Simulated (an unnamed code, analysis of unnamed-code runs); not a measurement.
# H_Cl (0) in a 64-atom cell of LiCl (Fm-3m), part 2 of 3

Wanted: the geometry of H_Cl at charge 0 in LiCl (Fm-3m), and the states that it brings. We take a cell of 64 host atoms with 1 Cl taken out and 1 H put in.

unnamed code; plane-wave PAW DFT, PBE; relaxation and single points of a defect supercell.

So far: Set-up; Relaxation, PBE.

**3. Levels and charges at this geometry**

Level of this step: plane-wave PAW DFT, PBE; single point of a neutral defect supercell on the structure relaxed with PBE (unnamed code).

This run also reports how far each state near the gap is spread.

The input, q0.point/input.yaml:

```yaml
crystal:
  checkpoint: "../q0.relax_smeared.run"
  host: checkpoint
basis:
  ecutwfc: 420
  xc_grid: 2
hamiltonian:
  xc: pbe
kpoints:
  mp_grid: { grid: [1, 1, 1] }
scf:
  occupations: { method: fermi_dirac, width: 0.01 }
  max_iter: 60
output:
  forces: true
  eigenvalues: true
  charged_corrections:
    epsilon: 2.95
    static_epsilon: 15.37
    defect_position: [0.25, 0.5, 0.5]
  eigenstates: { localisation: true }
  populations: true
  band_densities: [{ bands: [v1, v1] }, { bands: [c1, c1] }]
  write_density: true
  write_potential: true
  volumetric_format: npy
  elf: true
checkpoint:
  read: "../q0.relax_smeared.run"
  write: "../q0.point.run"
  compress: false
  write_wavefunctions: false
  write_every: 100000
```

Command:

```bash
dft run input.yaml --threads 4 --pin off --max-ram 7536MiB --backend cpu --events-out ev --progress --plain --runs-dir out
```

Numbers of over 12 decimals in the logs are rounded to 6 here.

The log of the run:

```text
[...]
crystal.checkpoint: the structure is that of <dir>, a `relax` run, at its step 14: its result, under pbe at a charge of 0 e; 64 atoms read, 0 with a starting moment; crystal.structure_sha256 for this input is
[...]
Crystal: 64 atoms, lattice volume = 1091.453 Å³
Basis set: ecut = 420 eV, 21367 PW (Γ), exchange–correlation on 144×144×144 points (8 copies of the dense FFT grid, shifted against one another)
Bands: 221, of which v1, the nominal top of the filled ones, is band 157 counted from 1 (156 counted from 0)
Symmetry: 1 space group operations
[...]
k-points: 1
[...]
SCF iter   1: F=—  HF=-40143.412983 eV  |F-HF|=—  |Δ(HF+E_count)|=         —  Δρ=1.52e-6  dr2=2.81e-8  ethr=2.84e-11  ⟨swp⟩=3.0  Hψ=528  notcnv=0
[...]
SCF iter   2: F=-40143.412983 eV  HF=-40143.412983 eV  |F-HF|=7.69e-9  |Δ(HF+E_count)|=   1.36e-8  Δρ=8.02e-7  dr2=7.54e-9  ethr=8.96e-12  ⟨swp⟩=6.0  Hψ=947  notcnv=0
SCF 1 converged in 2 iterations: F = -40143.412983 eV  dr2 = 7.54e-9
[...]
SCF converged after 2 iterations
Free energy (F): -40143.412983 eV
[...]
Internal energy: -40143.412983 eV  (E = F + TS)
E sigma→0 (E₀):  -40143.412983 eV
Fermi energy:    4.995554 eV
[...]
--- Forces (eV/Å), atoms counted from 1 ---
  atom   1  Li     0.00053304    -0.00018468     0.00022435
  atom   2  Li     0.00011876     0.00009850    -0.00000790
  [... 9 atoms left out ...]
  atom  12  Li    -0.00013970     0.00222360     0.00005246
  [... 3 atoms left out ...]
  atom  16  Cl    -0.00006585    -0.00070212     0.00089073
  [... 2 atoms left out ...]
  atom  19  Li     0.00083515     0.00084206     0.00109347
  [... 5 atoms left out ...]
  atom  25  Li     0.00310356     0.00000061     0.00003348
  [... 1 atom left out ...]
  atom  27  Li    -0.00009773     0.00004296    -0.00241226
  atom  28  Li     0.00069218    -0.00091984    -0.00066220
  atom  29  Cl    -0.00100583    -0.00042124     0.00105299
  [... 1 atom left out ...]
  atom  31  H      0.00181755     0.00208397    -0.00233762
  [... 25 atoms left out ...]
  atom  57  Li    -0.00112788     0.00044462    -0.00050145
  [... 3 atoms left out ...]
  atom  61  Cl     0.00152948    -0.00148898     0.00212703
  [... 3 atoms left out ...]
  max |Σ_I F_I| component: 4.46e-4 eV/Å
--- Band table (eV) ---
[...]
--- Löwdin populations: 64 sites ---
  site symbol       q [e]
     0     Li      2.3267
     1     Li      2.3265
  [... 9 atoms left out ...]
    11     Li      2.3180
  [... 3 atoms left out ...]
    15     Cl      7.6174
  [... 2 atoms left out ...]
    18     Li      2.3392
  [... 5 atoms left out ...]
    24     Li      2.3179
  [... 1 atom left out ...]
    26     Li      2.3179
    27     Li      2.3392
    28     Cl      7.6174
  [... 1 atom left out ...]
    30      H      1.5869
  [... 25 atoms left out ...]
    56     Li      2.3392
  [... 3 atoms left out ...]
    60     Cl      7.6173
  [... 3 atoms left out ...]
  spilling = 0.005707 (of n_electrons = 314.000000)
--- Band densities, each state counted as filled ---
  window                                       electrons  max residual (eV)  cut levels
  bands: [v1, v1]                               2.000000            4.8e-10           0
  bands: [c1, c1]                               2.000000             3.7e-5           0
```

Elapsed: 4 s, on 4 threads of Arm Neoverse V2, shared host; peak memory 1 GiB.

States next to the filling edge at the first k-point, on the run's own zero (eigenstates.tsv). The participation number counts the atoms that a state is spread over, of 64; bands count from 0.

```
spin  band  energy (eV)  occupation  participation  largest share on  share
both   151        1.205        2.00           21.6              Cl32   0.09
both   152        1.217        2.00           17.7              Cl24   0.10
both   153        1.436        2.00           30.8              Cl63   0.06
both   154        1.436        2.00           30.6              Cl63   0.07
both   155        1.436        2.00           30.6              Cl15   0.07
both   156        2.249        2.00            2.2               H31   0.67
both   157        7.742        0.00           62.6              Li12   0.02
both   158        8.176        0.00           60.4               H31   0.03
both   159        8.214        0.00           59.2              Li42   0.02
both   160        8.214        0.00           59.2               Li2   0.02
both   161        8.296        0.00           55.5               H31   0.03
```

Under PBE at the zone centre alone, the highest filled state is spread over 2 of 64 atoms, and the lowest empty one, 5.49 eV above it, is spread over 63 of 64 atoms.

Löwdin populations of the atoms near the centre, and their excess over far atoms of the same element, which can also hold differences between inequivalent host sites (the log counts sites from 0):

```
atom  distance from the centre (Å)  electrons  excess
 H31                          0.37      1.587       -
Li57                          2.19      2.339   0.013
Li28                          2.20      2.339   0.013
Li19                          2.20      2.339   0.013
Li27                          2.71      2.318  -0.008
Li12                          2.71      2.318  -0.008
Li25                          2.72      2.318  -0.008
Cl16                          3.58      7.617   0.000
```

Smooth density of the highest filled band in the ac plane at fractional y = 0.500, through the centre, with atoms of Li and Cl and H within 0.45 Å of it.

Values in units of 1e-1 Å⁻³, 13 rows by 16 columns, each cell a mean:
```
0.0 0.0 0.0 0.0 0.0 0.0 0.0 0.0 0.0 0.0 0.0 0.0 0.0 0.0 0.0 0.0
0.0 0.0 0.0 0.0 0.0 0.0 0.0 0.0 0.0 0.0 0.0 0.0 0.0 0.0 0.0 0.0
0.0 0.0 0.0 0.0 0.0 0.0 0.0 0.0 0.1 0.0 0.0 0.0 0.0 0.0 0.0 0.0
0.0 0.0 0.0 0.0 0.0 0.0 0.0 0.1 0.0 0.0 0.0 0.0 0.0 0.0 0.0 0.0
0.0 0.0 0.0 0.1 0.1 0.1 0.0 0.0 0.0 0.0 0.0 0.0 0.0 0.0 0.0 0.0
0.0 0.0 0.2 0.6 1.1 0.7 0.2 0.0 0.0 0.0 0.0 0.0 0.0 0.0 0.0 0.0
0.0 0.1 0.4 2.2 6.7 2.4 0.5 0.1 0.0 0.0 0.0 0.0 0.0 0.0 0.0 0.0
0.0 0.0 0.3 1.2 2.6 1.2 0.3 0.0 0.0 0.0 0.0 0.0 0.0 0.0 0.0 0.0
0.0 0.0 0.0 0.2 0.3 0.2 0.0 0.1 0.1 0.0 0.0 0.0 0.0 0.0 0.0 0.0
0.1 0.0 0.0 0.0 0.1 0.0 0.1 0.2 0.1 0.1 0.0 0.0 0.0 0.0 0.0 0.0
0.0 0.0 0.0 0.0 0.0 0.0 0.0 0.0 0.2 0.1 0.0 0.0 0.0 0.0 0.0 0.1
0.0 0.0 0.0 0.0 0.0 0.0 0.0 0.0 0.0 0.0 0.0 0.0 0.0 0.0 0.0 0.0
0.0 0.0 0.0 0.0 0.0 0.0 0.0 0.0 0.0 0.0 0.0 0.0 0.0 0.0 0.0 0.0
```
Columns run along a (10.3 Å), rows up along c (10.3 Å). Atoms in or near the plane, at fractional coordinates: Li at (0.00, 0.00), Li at (0.25, 0.29), Cl at (0.00, 0.25), Cl at (0.25, 0.00), Li at (0.99, 0.50), Li at (0.25, 0.76), Cl at (0.00, 0.75), H at (0.27, 0.48), Li at (0.50, 0.00), Li at (0.75, 0.25), Cl at (0.50, 0.25), Cl at (0.75, 0.00), Li at (0.46, 0.50), Li at (0.75, 0.75) and more.

Smooth density of the lowest empty band in the ac plane at fractional y = 0.500, through the centre, with atoms of Li and Cl and H within 0.45 Å of it.

Ten steps, logarithmic in the rise over the least value, from '0' (0.00 × 1e-2 Å⁻³) to '9' (1.82 × 1e-2 Å⁻³), each cell a mean:
```
64541687752454544532678732445
55553256524565555542366414555
45555422345555445554322245555
22355544455532322355544555432
76335545455326775145444555246
67614468644257687334477454267
77525545454247676245466454267
65245665554314552355544565336
23456665544322234555544555532
55666543322234566654233235555
45665422321013567641677614544
64654137875455567643877733447
54553059986555466643787723446
45543047876420356642466324554
44443035654300245554322355554
32133125532100123455545565422
76324336510014443244444565247
57525555433125467323377454277
87435676665315798413355454278
64246666665423676223444554236
23455555555542111133334455432
45554323224554323332122234554
44552477742454433431566513554
85441686861444763422666742446
```
Columns run along a (10.3 Å), rows up along c (10.3 Å). Atoms in or near the plane, at fractional coordinates: Li at (0.00, 0.00), Li at (0.25, 0.29), Cl at (0.00, 0.25), Cl at (0.25, 0.00), Li at (0.99, 0.50), Li at (0.25, 0.76), Cl at (0.00, 0.75), H at (0.27, 0.48), Li at (0.50, 0.00), Li at (0.75, 0.25), Cl at (0.50, 0.25), Cl at (0.75, 0.00), Li at (0.46, 0.50), Li at (0.75, 0.75) and more.

Electrostatic potential energy in the ac plane at fractional y = 0.500, through the centre, with atoms of Li and Cl and H within 0.45 Å of it. With pseudopotentials it is smooth inside the atoms' cores, unlike the true potential.

Ten even steps from '_' (-46 eV) to '@' (8 eV), each cell a mean:
```
==++%%@@@@++..__..++@@@@%%**--++##@@@@%%--____::##@@@@##++
%%%%@@@@@@%%**++**%%@@@@@@%%%%%%@@@@@@@@##++++##@@@@@@@@%%
@@@@@@@@@@@@@@@@@@@@@@@@@@@@@@@@@@@@@@@@@@@@@@@@@@@@@@@@@@
%%@@@@@@@@@@%%%%%%@@@@@@@@@@%%%%@@@@@@@@@@@@@@@@@@@@@@@@%%
::==%%@@@@%%**==++%%@@@@%%==::--##@@@@@@%%****%%@@@@@@##==
____++@@@@##==::==##@@@@++______==%%@@%%++----**@@@@%%==__
__..**@@@@%%**++**%%@@@@**..____==%%@@%%**--==**@@@@%%==__
==**%%@@@@@@%%%%%%@@@@@@%%**==++%%@@@@@@%%####%%@@@@@@%%++
@@@@@@@@@@@@@@@@@@@@@@@@@@@@@@@@@@@@@@@@@@@@@@@@@@@@@@@@@@
@@@@@@@@@@@@@@@@@@@@@@@@@@@@@@@@@@@@@@@@@@%%%%@@@@@@@@@@@@
**%%@@@@@@@@@@@@@@@@@@@@##****%%@@@@@@%%++::::++%%@@@@##**
--**%%@@@@@@@@%%##@@@@%%++::--##@@@@@@##::____..##@@%%++::
==##@@@@@@@@@@**==@@@@%%++--==##@@@@@@%%--____::%%@@%%**==
%%%%@@@@@@@@@@@@@@@@@@@@%%##%%@@@@@@@@@@##++++##@@@@@@%%##
@@@@@@@@@@@@@@@@@@@@@@@@@@@@@@@@@@@@@@@@@@@@@@@@@@@@@@@@@@
##%%@@@@@@@@##**##@@@@@@@@%%%%%%@@@@@@@@@@@@@@@@@@@@@@@@%%
..--##@@@@%%==::==##@@@@%%==::::**@@@@@@##****##@@@@@@**::
____++@@@@%%++--==##@@@@**..____--%%@@%%++::::**%%@@%%==__
__::**@@@@@@%%##%%@@@@@@##::____==%%@@@@**====##@@@@%%++..
++##@@@@@@@@@@@@@@@@@@@@@@##++++%%@@@@@@%%%%%%@@@@@@@@%%**
@@@@@@@@@@@@@@@@@@@@@@@@@@@@@@@@@@@@@@@@@@@@@@@@@@@@@@@@@@
@@@@@@@@@@@@%%%%%%@@@@@@@@@@@@@@@@@@@@@@@@%%%%@@@@@@@@@@@@
++##%%@@@@##--::--##@@@@@@##++**%%@@@@%%++::::++%%@@@@%%**
::==%%@@@@==______==%%@@%%==::--##@@@@##::____..##@@@@##--
```
Columns run along a (10.3 Å; values clipped at the 3rd and 97th percentile), rows up along c (10.3 Å). Atoms in or near the plane, at fractional coordinates: Li at (0.00, 0.00), Li at (0.25, 0.29), Cl at (0.00, 0.25), Cl at (0.25, 0.00), Li at (0.99, 0.50), Li at (0.25, 0.76), Cl at (0.00, 0.75), H at (0.27, 0.48), Li at (0.50, 0.00), Li at (0.75, 0.25), Cl at (0.50, 0.25), Cl at (0.75, 0.00), Li at (0.46, 0.50), Li at (0.75, 0.75) and more.

[end of part 2 of 3]

[Logs are printed without paths, hosts, clocks, repeated set-up lines and the standing remarks that a program may print on its own settings, such as how far it seeks lower states.]

[Hosts, paths, dates, database ids (printed as entryN), source tags and the programs' standing remarks are cut or masked in the printed files.]

[A defect's name tells the site on which it was built; relaxed atoms can leave that site.]

[For some hosts the program warned that the k-mesh of the response run may be too coarse for force constants and the static dielectric constant; such warnings are not shown here.]
